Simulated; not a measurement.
# SiO2 (P3_121): Cu_i (void), q = +2

One charge state (+2) of a interstitial in SiO2 (P3_121), run in a cell of 72 host atoms with 1 Cu put in.

Main program and level: unnamed code; plane-wave PAW DFT, r2SCAN; relaxation and single points of a defect supercell at fixed charge in a uniform background.

**1. The structure**

The cell holds 73 atoms: 24 Si, 48 O and 1 Cu. Its edges and angles: a = 9.842 Å, b = 9.842 Å, c = 10.833 Å, α = 90.0°, β = 90.0°, γ = 120.0°. It derives from SiO2 (space group P3_121). Nearest the centre at fractional (1.000, 0.173, 0.083): Cu73 at 0.00 Å, O54 at 2.26 Å, O6 at 2.26 Å, O59 at 2.27 Å, O7 at 2.27 Å, O13 at 2.39 Å, O44 at 2.39 Å, Si1 at 2.47 Å. The cell carries charge +2.

Screening for the image-charge correction: ε∞ = (2.49, 2.49, 2.52), ε0 = (4.64, 4.64, 4.86), computed on the host (DFPT, PBEsol, on the r2SCAN cell), and a cell off the functional's own equilibrium shifts the ionic part.

The cell's shortest repeat is 9.8 Å.

Spin is on, and the cell's moment is fixed at 1 μB.

**2. Relaxation, r2SCAN**

Random displacements of about 0.05 Å break the site symmetry at the start, so that the relaxation can reach a distorted minimum if there is one. Forces are taken at one point at (¼, ¼, ¼). The cell holds 2 electrons fewer than the neutral one, with a uniform background that keeps it neutral on the whole. The electron count is odd, so at least one spin is unpaired; this run locks the moment at 1 μB.

Contents of qp2_M1.relax/input.yaml:

```yaml
crystal:
  lattice:
    - [9.84220413, 0.0, 0.0]
    - [-4.92110207, 8.52359881, 0.0]
    - [0.0, 0.0, 10.83306953]
  atoms:
    - { symbol: Si, position: [0.26551436, 0.26551436, 0.0] }
    - { symbol: Si, position: [0.0, 0.23448564, 0.33333333] }
    - { symbol: Si, position: [0.23448564, 0.0, 0.16666667] }
    - { symbol: O, position: [0.13451903, 0.2066065, 0.39229212] }
    - { symbol: O, position: [0.2933935, 0.42791253, 0.05895878] }
    - { symbol: O, position: [0.07208747, 0.36548097, 0.22562545] }
    - { symbol: O, position: [0.2066065, 0.13451903, 0.10770788] }
    - { symbol: O, position: [0.36548097, 0.07208747, 0.27437455] }
    - { symbol: O, position: [0.42791253, 0.2933935, 0.44104122] }
    - { symbol: Si, position: [0.26551436, 0.26551436, 0.5] }
    - { symbol: Si, position: [0.0, 0.23448564, 0.83333333] }
    - { symbol: Si, position: [0.23448564, 0.0, 0.66666667] }
    - { symbol: O, position: [0.13451903, 0.2066065, 0.89229212] }
    - { symbol: O, position: [0.2933935, 0.42791253, 0.55895878] }
    - { symbol: O, position: [0.07208747, 0.36548097, 0.72562545] }
    - { symbol: O, position: [0.2066065, 0.13451903, 0.60770788] }
    - { symbol: O, position: [0.36548097, 0.07208747, 0.77437455] }
    - { symbol: O, position: [0.42791253, 0.2933935, 0.94104122] }
    - { symbol: Si, position: [0.26551436, 0.76551436, 0.0] }
    - { symbol: Si, position: [0.0, 0.73448564, 0.33333333] }
    - { symbol: Si, position: [0.23448564, 0.5, 0.16666667] }
    - { symbol: O, position: [0.13451903, 0.7066065, 0.39229212] }
    - { symbol: O, position: [0.2933935, 0.92791253, 0.05895878] }
    - { symbol: O, position: [0.07208747, 0.86548097, 0.22562545] }
    - { symbol: O, position: [0.2066065, 0.63451903, 0.10770788] }
    - { symbol: O, position: [0.36548097, 0.57208747, 0.27437455] }
    - { symbol: O, position: [0.42791253, 0.7933935, 0.44104122] }
    - { symbol: Si, position: [0.26551436, 0.76551436, 0.5] }
    - { symbol: Si, position: [0.0, 0.73448564, 0.83333333] }
    - { symbol: Si, position: [0.23448564, 0.5, 0.66666667] }
    - { symbol: O, position: [0.13451903, 0.7066065, 0.89229212] }
    - { symbol: O, position: [0.2933935, 0.92791253, 0.55895878] }
    - { symbol: O, position: [0.07208747, 0.86548097, 0.72562545] }
    - { symbol: O, position: [0.2066065, 0.63451903, 0.60770788] }
    - { symbol: O, position: [0.36548097, 0.57208747, 0.77437455] }
    - { symbol: O, position: [0.42791253, 0.7933935, 0.94104122] }
    - { symbol: Si, position: [0.76551436, 0.26551436, 0.0] }
    - { symbol: Si, position: [0.5, 0.23448564, 0.33333333] }
    - { symbol: Si, position: [0.73448564, 0.0, 0.16666667] }
    - { symbol: O, position: [0.63451903, 0.2066065, 0.39229212] }
    - { symbol: O, position: [0.7933935, 0.42791253, 0.05895878] }
    - { symbol: O, position: [0.57208747, 0.36548097, 0.22562545] }
    - { symbol: O, position: [0.7066065, 0.13451903, 0.10770788] }
    - { symbol: O, position: [0.86548097, 0.07208747, 0.27437455] }
    - { symbol: O, position: [0.92791253, 0.2933935, 0.44104122] }
    - { symbol: Si, position: [0.76551436, 0.26551436, 0.5] }
    - { symbol: Si, position: [0.5, 0.23448564, 0.83333333] }
    - { symbol: Si, position: [0.73448564, 0.0, 0.66666667] }
    - { symbol: O, position: [0.63451903, 0.2066065, 0.89229212] }
    - { symbol: O, position: [0.7933935, 0.42791253, 0.55895878] }
    - { symbol: O, position: [0.57208747, 0.36548097, 0.72562545] }
    - { symbol: O, position: [0.7066065, 0.13451903, 0.60770788] }
    - { symbol: O, position: [0.86548097, 0.07208747, 0.77437455] }
    - { symbol: O, position: [0.92791253, 0.2933935, 0.94104122] }
    - { symbol: Si, position: [0.76551436, 0.76551436, 0.0] }
    - { symbol: Si, position: [0.5, 0.73448564, 0.33333333] }
    - { symbol: Si, position: [0.73448564, 0.5, 0.16666667] }
    - { symbol: O, position: [0.63451903, 0.7066065, 0.39229212] }
    - { symbol: O, position: [0.7933935, 0.92791253, 0.05895878] }
    - { symbol: O, position: [0.57208747, 0.86548097, 0.22562545] }
    - { symbol: O, position: [0.7066065, 0.63451903, 0.10770788] }
    - { symbol: O, position: [0.86548097, 0.57208747, 0.27437455] }
    - { symbol: O, position: [0.92791253, 0.7933935, 0.44104122] }
    - { symbol: Si, position: [0.76551436, 0.76551436, 0.5] }
    - { symbol: Si, position: [0.5, 0.73448564, 0.83333333] }
    - { symbol: Si, position: [0.73448564, 0.5, 0.66666667] }
    - { symbol: O, position: [0.63451903, 0.7066065, 0.89229212] }
    - { symbol: O, position: [0.7933935, 0.92791253, 0.55895878] }
    - { symbol: O, position: [0.57208747, 0.86548097, 0.72562545] }
    - { symbol: O, position: [0.7066065, 0.63451903, 0.60770788] }
    - { symbol: O, position: [0.86548097, 0.57208747, 0.77437455] }
    - { symbol: O, position: [0.92791253, 0.7933935, 0.94104122] }
    - { symbol: Cu, position: [1.0, 0.173454, 0.083333] }
  host:
    repeats: [2, 2, 2]
    atoms:
      - { symbol: Si, position: [0.53102872, 0.53102872, 0.0] }
      - { symbol: Si, position: [0.0, 0.46897128, 0.66666667] }
      # ... 7 more atoms of the perfect host
total_charge: 2
basis:
  ecutwfc: 500
  xc_grid: 2
hamiltonian:
  xc: r2scan
  pseudopotentials: { kind: paw, paw: { folder: soft_1 } }
kpoints:
  mp_grid: { grid: [1, 1, 1], shift: [0.25, 0.25, 0.25] }
magnetization:
  spin_polarized: true
  initial_magnetization: 1
  spin_locking: { lock_magnetization: hard }
scf:
  occupations: { method: fixed }
  max_iter: 60
output:
  forces: true
  charged_corrections:
    epsilon: [2.49, 2.49, 2.52]
    static_epsilon: [4.64, 4.64, 4.86]
    defect_position: [1.0, 0.173454, 0.083333]
relax:
  f_tol: 0.02
  max_steps: 80
  random_displacement: { amplitude: 0.05, seed: 5016 }
checkpoint:
  write: "../qp2_M1.relax.run"
  compress: false
  write_wavefunctions: true
  write_every: 100000
```

On the command line:

```console
$ dft run input.yaml --threads 4 --pin off --max-ram 15073MiB --backend cpu --events-out ev --progress --plain --runs-dir out
```

Numbers of over 12 decimals in the logs are rounded to 6 here.

The log of the run:

```text
[... repeated set-up lines and file paths are left out, and long positions are rounded to six places ...]
Warning: This run holds its total moment fixed (magnetization.spin_locking.lock_magnetization: hard) and mixes its density by anderson or broyden (scf.mixing.algorithm, typed or taken by auto). [...]
Engine: dft, aarch64-unknown-linux-gnu
Pseudopotentials: kind: paw
Pseudopotential: Si, paw, valence charge 4, recommended cutoff 500 eV (meta_gga), soft_1/Si.paw
Pseudopotential: O, paw, valence charge 6, recommended cutoff 500 eV (meta_gga), soft_1/O.paw
Pseudopotential: Cu, paw, valence charge 19, recommended cutoff 500 eV (meta_gga), soft_1/Cu.paw
Functional definition: r2SCAN
  parameter k0 = 0.174
  parameter k1 = 0.065
  parameter a1 = 4.9479
  exchange = r2scan_x(k0 = k0, k1 = k1, a1 = a1)
  correlation = r2scan_c
Crystal: 73 atoms, lattice volume = 908.797 Å³
Basis set: ecut = 500 eV, 23025 PW (Γ), exchange–correlation on 144×144×160 points (8 copies of the dense FFT grid, shifted against one another)
Bands: 274, of which v1, the nominal top of the filled ones, is band 201 counted from 1 (200 counted from 0)
Symmetry: 1 space group operations
k-points: 1
Non-local potential: Si, projectors of the file, l = 0: 2, l = 1: 2, l = 2: 1
Non-local potential: O, projectors of the file, l = 0: 2, l = 1: 2, l = 2: 1
Non-local potential: Cu, projectors of the file, l = 0: 3, l = 1: 2, l = 2: 3, l = 3: 1
PAW form: soft (Blöchl's): semilocal exchange-correlation on the pseudo side does not see the compensation charge
PAW frozen core: Si, regenerated for the run's functional (the file was generated under x = pbe(κ = 0.804, μ = 0.219515), c = pbe(β = 0.066725))
PAW frozen core: O, regenerated for the run's functional (the file was generated under x = pbe(κ = 0.804, μ = 0.219515), c = pbe(β = 0.066725))
PAW frozen core: Cu, regenerated for the run's functional (the file was generated under x = pbe(κ = 0.804, μ = 0.219515), c = pbe(β = 0.066725))
PAW one-centre angular grid: Si, 302 points (default); XC on 160 Gauss nodes
PAW one-centre angular grid: O, 302 points (default); XC on 160 Gauss nodes
PAW one-centre angular grid: Cu, 590 points (default); XC on 160 Gauss nodes
Initial density: superposition of atomic densities (chi_scale 0.1, normalization cell, long waves kept (reshape's long-wave potential 0.77 eV rms))
Starting moments: Σ|m| = 1 μB on 73 of 73 sites
Initial wavefunctions: pseudopotential atomic-orbital guess
Functional: x = r2scan, c = r2scan; τ floored in thin density (d = 2e-4 eV/Å³)
SCF iter   1: F=—  HF=-49397.891077 eV  |F-HF|=—  |Δ(HF+E_count)|=         —  Δρ=7.44e-2 (↑7.43e-2 ↓7.44e-2)  dr2=1.76e2  dr2_τ=4.08e0  dr2_m=3.05e-1  M=1.000 μB ∫|m|=1.035 μB  β_m=1.20  ethr=3.10e-3  ⟨swp⟩=6.0  Hψ=2078  notcnv=0  defer=142
preconditioner: auto → Resta (q_TF=auto, 2.381 Å⁻¹)  ε∞=2.6  [insulator: Δε(μ)=0.053 eV  Ē_g=19.122 eV  n_scr=212 (ndim 8)  ℏωp=24.4 eV  f_vac=0.007  ε∞_Penn≈2.6]
spin=Collinear: Resta preconditioning applied to the charge; magnetization (m = ρ↑ − ρ↓) channel mixes plain (no charge-response kernel on spin).
SCF iter   2: F=—  HF=-49359.724969 eV  |F-HF|=—  |Δ(HF+E_count)|=    3.82e1  Δρ=3.78e-2 (↑3.57e-2 ↓3.78e-2)  dr2=4.75e1  dr2_τ=5.08e-1  dr2_m=4.80e-1  M=1.000 μB ∫|m|=1.214 μB  β_m=1.20  ethr=3.10e-3  ⟨swp⟩=4.0  Hψ=1210  notcnv=0  defer=143  κ⁻¹=1.0e0(r=1)
SCF iter   3: F=—  HF=-49353.913000 eV  |F-HF|=—  |Δ(HF+E_count)|=    5.81e0  Δρ=2.27e-2 (↑1.80e-2 ↓2.27e-2)  dr2=8.21e0  dr2_τ=1.95e-1  dr2_m=8.70e-1  M=1.000 μB ∫|m|=1.322 μB  β_m=1.20  ethr=3.10e-3  ⟨swp⟩=3.5  Hψ=829  notcnv=0  defer=143  κ⁻¹=2.1e-1(r=2)
SCF iter   4: F=—  HF=-49354.687422 eV  |F-HF|=—  |Δ(HF+E_count)|=   7.74e-1  Δρ=3.45e-2 (↑1.33e-2 ↓3.45e-2)  dr2=9.95e0  dr2_τ=7.85e-2  dr2_m=2.01e0  M=1.000 μB ∫|m|=1.399 μB  β_m=1.20  ethr=2.05e-3  ⟨swp⟩=2.0  Hψ=758  notcnv=0  defer=142  κ⁻¹=1.5e-1(r=3)
SCF iter   5: F=—  HF=-49354.632389 eV  |F-HF|=—  |Δ(HF+E_count)|=   5.50e-2  Δρ=1.72e-2 (↑1.23e-2 ↓1.72e-2)  dr2=4.35e0  dr2_τ=7.07e-2  dr2_m=4.83e-1  M=1.000 μB ∫|m|=1.187 μB  β_m=1.20  ethr=2.05e-3  ⟨swp⟩=2.5  Hψ=817  notcnv=0  defer=143  κ⁻¹=2.0e-2(r=4)
SCF iter   6: F=—  HF=-49355.041188 eV  |F-HF|=—  |Δ(HF+E_count)|=   4.09e-1  Δρ=1.22e-2 (↑8.35e-3 ↓1.22e-2)  dr2=2.06e0  dr2_τ=3.88e-2  dr2_m=2.77e-1  M=1.000 μB ∫|m|=1.180 μB  β_m=1.20  ethr=1.08e-3  ⟨swp⟩=2.0  Hψ=732  notcnv=0  defer=141  κ⁻¹=1.6e-2(r=5)
SCF iter   7: F=—  HF=-49355.667393 eV  |F-HF|=—  |Δ(HF+E_count)|=   6.26e-1  Δρ=2.72e-2 (↑4.09e-3 ↓2.72e-2)  dr2=6.83e0  dr2_τ=2.02e-2  dr2_m=1.41e0  M=1.000 μB ∫|m|=1.290 μB  β_m=1.20  ethr=5.14e-4  ⟨swp⟩=3.0  Hψ=638  notcnv=0  defer=143  κ⁻¹=5.9e-3(r=6)
SCF iter   8: F=—  HF=-49355.720853 eV  |F-HF|=—  |Δ(HF+E_count)|=   5.35e-2  Δρ=2.29e-2 (↑1.79e-3 ↓2.29e-2)  dr2=5.34e0  dr2_τ=1.25e-2  dr2_m=9.87e-1  M=1.000 μB ∫|m|=1.257 μB  β_m=1.20  ethr=5.14e-4  ⟨swp⟩=2.0  Hψ=589  notcnv=0  defer=143  κ⁻¹=4.8e-4(r=7)
SCF iter   9: F=—  HF=-49355.601902 eV  |F-HF|=—  |Δ(HF+E_count)|=   1.19e-1  Δρ=1.50e-2 (↑9.29e-4 ↓1.50e-2)  dr2=2.56e0  dr2_τ=2.47e-2  dr2_m=4.90e-1  M=1.000 μB ∫|m|=1.191 μB  β_m=1.20  ethr=5.14e-4  ⟨swp⟩=2.0  Hψ=420  notcnv=0  defer=143  κ⁻¹=4.4e-4(r=8)
SCF iter  10: F=—  HF=-49355.555695 eV  |F-HF|=—  |Δ(HF+E_count)|=   4.62e-2  Δρ=1.19e-2 (↑7.50e-4 ↓1.19e-2)  dr2=1.57e0  dr2_τ=1.12e-2  dr2_m=3.04e-1  M=1.000 μB ∫|m|=1.159 μB  β_m=1.20  ethr=5.14e-4  ⟨swp⟩=1.0  Hψ=416  notcnv=0  defer=142  κ⁻¹=2.5e-4(r=8)
SCF iter  11: F=—  HF=-49355.580222 eV  |F-HF|=—  |Δ(HF+E_count)|=   2.45e-2  Δρ=1.86e-2 (↑6.79e-4 ↓1.86e-2)  dr2=3.44e0  dr2_τ=8.43e-3  dr2_m=6.93e-1  M=1.000 μB ∫|m|=1.235 μB  β_m=1.20  ethr=3.90e-4  ⟨swp⟩=1.5  Hψ=491  notcnv=0  defer=135  κ⁻¹=1.2e-4(r=8)
SCF iter  12: F=—  HF=-49355.562694 eV  |F-HF|=—  |Δ(HF+E_count)|=   1.75e-2  Δρ=1.23e-2 (↑4.42e-4 ↓1.23e-2)  dr2=1.57e0  dr2_τ=9.43e-3  dr2_m=3.22e-1  M=1.000 μB ∫|m|=1.157 μB  β_m=1.20  ethr=3.90e-4  ⟨swp⟩=1.5  Hψ=491  notcnv=0  defer=136  κ⁻¹=1.1e-4(r=8)
SCF iter  13: F=—  HF=-49355.557278 eV  |F-HF|=—  |Δ(HF+E_count)|=   5.42e-3  Δρ=1.18e-2 (↑4.23e-4 ↓1.18e-2)  dr2=1.44e0  dr2_τ=7.66e-3  dr2_m=2.92e-1  M=1.000 μB ∫|m|=1.154 μB  β_m=1.20  ethr=3.90e-4  ⟨swp⟩=1.0  Hψ=416  notcnv=0  defer=133  κ⁻¹=2.1e-5(r=8)
SCF iter  14: F=—  HF=-49355.554676 eV  |F-HF|=—  |Δ(HF+E_count)|=   2.60e-3  Δρ=1.14e-2 (↑3.78e-4 ↓1.14e-2)  dr2=1.30e0  dr2_τ=5.03e-3  dr2_m=2.70e-1  M=1.000 μB ∫|m|=1.150 μB  β_m=1.20  ethr=3.59e-4  ⟨swp⟩=1.0  Hψ=416  notcnv=0  defer=132  κ⁻¹=1.9e-5(r=8)
[...]
relax step   7: F+E_penalty+E_count = -49360.78602297 eV  Δ(F+E_penalty+E_count) = -2.318e-2 eV  max|allowed force component| = 1.409e-1 eV/Å  Δτ_max = 0.0373 Å  (7 SCF iters, dr2 threshold 9.04e-5 eV, accepted)
relax step   8: F+E_penalty+E_count = -49360.79701586 eV  Δ(F+E_penalty+E_count) = -1.099e-2 eV  max|allowed force component| = 1.338e-1 eV/Å  Δτ_max = 0.0558 Å  (10 SCF iters, dr2 threshold 1.26e-6 eV, accepted)
relax step   9: F+E_penalty+E_count = -49360.80078694 eV  Δ(F+E_penalty+E_count) = -3.771e-3 eV  max|allowed force component| = 8.528e-2 eV/Å  Δτ_max = 0.0389 Å  (9 SCF iters, dr2 threshold 1.14e-6 eV, accepted)
relax step  10: F+E_penalty+E_count = -49360.80259321 eV  Δ(F+E_penalty+E_count) = -1.806e-3 eV  max|allowed force component| = 5.441e-2 eV/Å  Δτ_max = 0.0264 Å  (7 SCF iters, dr2 threshold 2.95e-6 eV, accepted)
relax step  11: F+E_penalty+E_count = -49360.80342630 eV  Δ(F+E_penalty+E_count) = -8.331e-4 eV  max|allowed force component| = 1.611e-2 eV/Å  Δτ_max = 0.0121 Å  (7 SCF iters, dr2 threshold 1.20e-6 eV, accepted)
iter 1 solved again at ethr=1.06e-10 eV; its pass at ethr=3.10e-3 eV (dr2=4.25e-7 eV) is discarded
SCF iter   1: F=—  HF=-49360.803426 eV  |F-HF|=—  |Δ(HF+E_count)|=         —  Δρ=4.60e-6 (↑4.46e-6 ↓4.60e-6)  dr2=4.24e-7  dr2_τ=9.24e-9  dr2_m=5.10e-9  M=1.000 μB ∫|m|=1.105 μB  β_m=1.20  ethr=1.06e-10  ⟨swp⟩=1.0  Hψ=1246  notcnv=0  defer=138
SCF iter   2: F=—  HF=-49360.803426 eV  |F-HF|=—  |Δ(HF+E_count)|=   2.14e-7  Δρ=3.21e-6 (↑3.21e-6 ↓3.21e-6)  dr2=2.30e-7  dr2_τ=4.48e-9  dr2_m=2.93e-10  M=1.000 μB ∫|m|=1.105 μB  β_m=1.20  ethr=1.06e-10  ⟨swp⟩=2.0  Hψ=415  notcnv=0  defer=138  κ⁻¹=1.0e0(r=1)
SCF iter   3: F=-49360.803426 eV  HF=-49360.803426 eV  |F-HF|=7.04e-8  |Δ(HF+E_count)|=   2.81e-7  Δρ=1.41e-6 (↑1.35e-6 ↓1.41e-6)  dr2=5.16e-8  dr2_τ=8.45e-10  dr2_m=2.51e-10  M=1.000 μB ∫|m|=1.105 μB  ethr=2.49e-11  ⟨swp⟩=2.0  Hψ=1367  notcnv=0
SCF 12 converged in 3 iterations: F = -49360.803426 eV  dr2 = 5.16e-8
relax step  12: F+E_penalty+E_count = -49360.80342643 eV  Δ(F+E_penalty+E_count) = -1.215e-7 eV  max|allowed force component| = 1.613e-2 eV/Å  Δτ_max = 0.0000 Å  (3 SCF iters, accepted)
NSCF: frozen V_eff on 1 k-points
the band table was solved once a step of the walk had ended and its energy, with any forces and stress, was formed, with the checks that follow a solve (2914 applications of the Hamiltonian). They found nothing against the state; [...]
iter 1 solved again at ethr=1.29e-11 eV; its pass at ethr=3.10e-3 eV (dr2=5.16e-8 eV) is discarded
SCF iter   1: F=—  HF=-49360.803426 eV  |F-HF|=—  |Δ(HF+E_count)|=         —  Δρ=1.41e-6 (↑1.35e-6 ↓1.41e-6)  dr2=5.16e-8  dr2_τ=8.44e-10  dr2_m=2.50e-10  M=1.000 μB ∫|m|=1.105 μB  β_m=1.20  ethr=1.29e-11  ⟨swp⟩=1.0  Hψ=1528  notcnv=0
SCF iter   2: F=-49360.803426 eV  HF=-49360.803426 eV  |F-HF|=4.52e-8  |Δ(HF+E_count)|=   3.20e-8  Δρ=1.08e-6 (↑1.02e-6 ↓1.08e-6)  dr2=3.15e-8  dr2_τ=4.39e-10  dr2_m=4.99e-11  M=1.000 μB ∫|m|=1.105 μB  ethr=1.29e-11  ⟨swp⟩=3.0  Hψ=1063  notcnv=0
SCF 13 converged in 2 iterations: F = -49360.803426 eV  dr2 = 3.15e-8
NSCF: frozen V_eff on 1 k-points
the band table was solved once a step of the walk had ended and its energy, with any forces and stress, was formed, with the checks that follow a solve (1892 applications of the Hamiltonian). They found nothing against the state; [...]
SCF converged after 2 iterations
Stability not checked: this state was not tested for a lower state beside it, because the mixer in use, unlike msr1, does not test its closes by its own steps (another_mixer; see scf.mixing.algorithm and scf.lower_state_search)
Magnetization: 1.0000 μB (201.0000 up, 200.0000 down)
Absolute magnetization: 1.0993 μB (∫|ρ↑−ρ↓|, with the PAW one-centre terms)
Spin contamination: 0.0015 ħ² per cell (⟨S²⟩ above its minimum at these occupations)
Per-site moments (μB) at R_I (Å): [(-0.00049369, 0.649257), (-5.286761376480422e-5, 0.658632), (-1.3571763861147905e-6, 0.658832), [... 70 left out ...]
Free energy (F): -49360.803426 eV
Harris-Foulkes:  -49360.803426 eV  (|F-HF|=4.52e-8)
Internal energy: -49360.803426 eV  (E = F + TS)
E sigma→0 (E₀):  -49360.803426 eV
Fermi energy:    2.429937 (↑ 2.429207, ↓ 2.429937) eV
--- Per-component energies (eV) ---
  E_band       = -2495.920013
  E_kinetic    = 9622.507580
  E_local      = -31544.868580  (includes V_loc(G=0)·N_el)
  E_nonlocal   = 3880.747051
  E_hartree    = 12238.073398
  E_xc         = -4763.693370
  E_vxc        = -6284.117605  (∫ρ·V_xc dr)
  E_paw        = -22226.302844  (= ΣΔE_a)
  E_vpaw       = -3038.780872  (= ΣTr[D̂ρ^β])
  E_aug_tail   = 0.013988  (compensation charges beyond the density's cutoff)
  E_vtau       = 392.432203  (kinetic-family band-sum trace: ∫τ·v_τ [+ j·A + Jᵃ·Aᵃ] dr)
  E_ewald      = -16563.611975
  E_core_change = -3.668675  (= ΣΔE_core)
  E_smearing   = -0.000000  (= −TS)
  E_closure    = 0.000000  (closes the sum)
  E_deformation_potential = 24.279802  (in the stress; not in F)
  Σ components = -49360.803426   (vs F -49360.803426, Δ=0.00e0)
--- Forces (eV/Å), atoms counted from 1 ---
  atom   1  Si    -0.00124693    -0.01190510     0.01115190
  atom   2  Si     0.00573638     0.00338183     0.00075512
  [... 2 atoms left out ...]
  atom   5  O      0.00229468     0.00019209    -0.00063077
  atom   6  O     -0.00007098    -0.00175923     0.00259570
  atom   7  O     -0.00308598     0.00823238    -0.00115186
  [... 5 atoms left out ...]
  atom  13  O     -0.00384258    -0.00209244    -0.00301453
  [... 25 atoms left out ...]
  atom  39  Si    -0.00546563     0.00669542     0.00378889
  [... 4 atoms left out ...]
  atom  44  O      0.00108385     0.00056224    -0.00170501
  [... 9 atoms left out ...]
  atom  54  O     -0.00362422     0.00236211    -0.00928392
  [... 4 atoms left out ...]
  atom  59  O      0.00110922    -0.00553168    -0.00556442
  [... 13 atoms left out ...]
  atom  73  Cu     0.00929663    -0.00480168     0.00358646
  max |Σ_I F_I| component: 6.16e-4 eV/Å
--- Charged-cell corrections in eV (Makov–Payne, q = +2.000 e, ε = [4.640, 4.640, 4.860]) ---
  F (periodic)     = -49360.803426  (uncorrected; the corrections below are reported, never added to it)
  E_corr1          = +1.791898  (monopole, q²α_M/2ε̄L, of the cell on which ε is isotropic)
  F Makov-Payne    = -49359.011528  (F + E_corr1; no measured alignment; for a localised charge, not one spread in a band: unchecked)
  no potential alignment in this run, which stands beside a crystal: run the host's input off dft write-host-input, and read the two finished runs by dft place-levels (neither reads a slab, a wire or a sheet, whose cell leaves a vacuum)
--- Band table (eV) ---
  k-point 0 ↑: bands = ["-114.3118", "-71.1140", "-69.8037", "-69.4230", [... 266 left out ...] "15.1531", "15.2042", "15.2230", "15.2537"]
  k-point 0 ↓: bands = ["-113.0037", "-68.9485", "-68.8294", "-68.8197", [... 266 left out ...] "15.1573", "15.2087", "15.2295", "15.2583"]
--- Relaxed structure (12 steps of the walk, 12 accepted, 0 SCFs on fresh bases) ---
  F+E_penalty+E_count = -49360.80342643 eV   max|allowed force component| = 1.613e-2 eV/Å
  atoms:
    - { symbol: Si, position: [0.291662, 0.274440, -0.004898] }
    - { symbol: Si, position: [-0.008249, 0.228414, 0.334875] }
    [... 2 atoms left out ...]
    - { symbol: O, position: [0.319289, 0.432311, 0.060526] }
    - { symbol: O, position: [0.073683, 0.327556, 0.203332] }
    - { symbol: O, position: [0.197303, 0.129402, 0.098808] }
    [... 5 atoms left out ...]
    - { symbol: O, position: [0.145621, 0.216278, 0.896049] }
    [... 25 atoms left out ...]
    - { symbol: Si, position: [0.714022, -0.016946, 0.176024] }
    [... 4 atoms left out ...]
    - { symbol: O, position: [0.848150, 0.065267, 0.281316] }
    [... 9 atoms left out ...]
    - { symbol: O, position: [0.922638, 0.253179, 0.961309] }
    [... 4 atoms left out ...]
    - { symbol: O, position: [0.805723, 0.932883, 0.070866] }
    [... 13 atoms left out ...]
    - { symbol: Cu, position: [1.006398, 0.147641, 0.069749] }
```

Elapsed: 11 min, on 4 threads of Arm Neoverse V1, shared host; peak memory 3.8 GiB.

[end of part 1 of 2]

[Logs are printed without paths, hosts, clocks, repeated set-up lines and the standing remarks that a program may print on its own settings, such as how far it seeks lower states.]

[Hosts, paths, dates, database ids (printed as entryN), source tags and the programs' standing remarks are cut or masked in the printed files.]

[A defect's name tells the site on which it was built; relaxed atoms can leave that site.]

[For some hosts the program warned that the k-mesh of the response run may be too coarse for force constants and the static dielectric constant; such warnings are not shown here.]
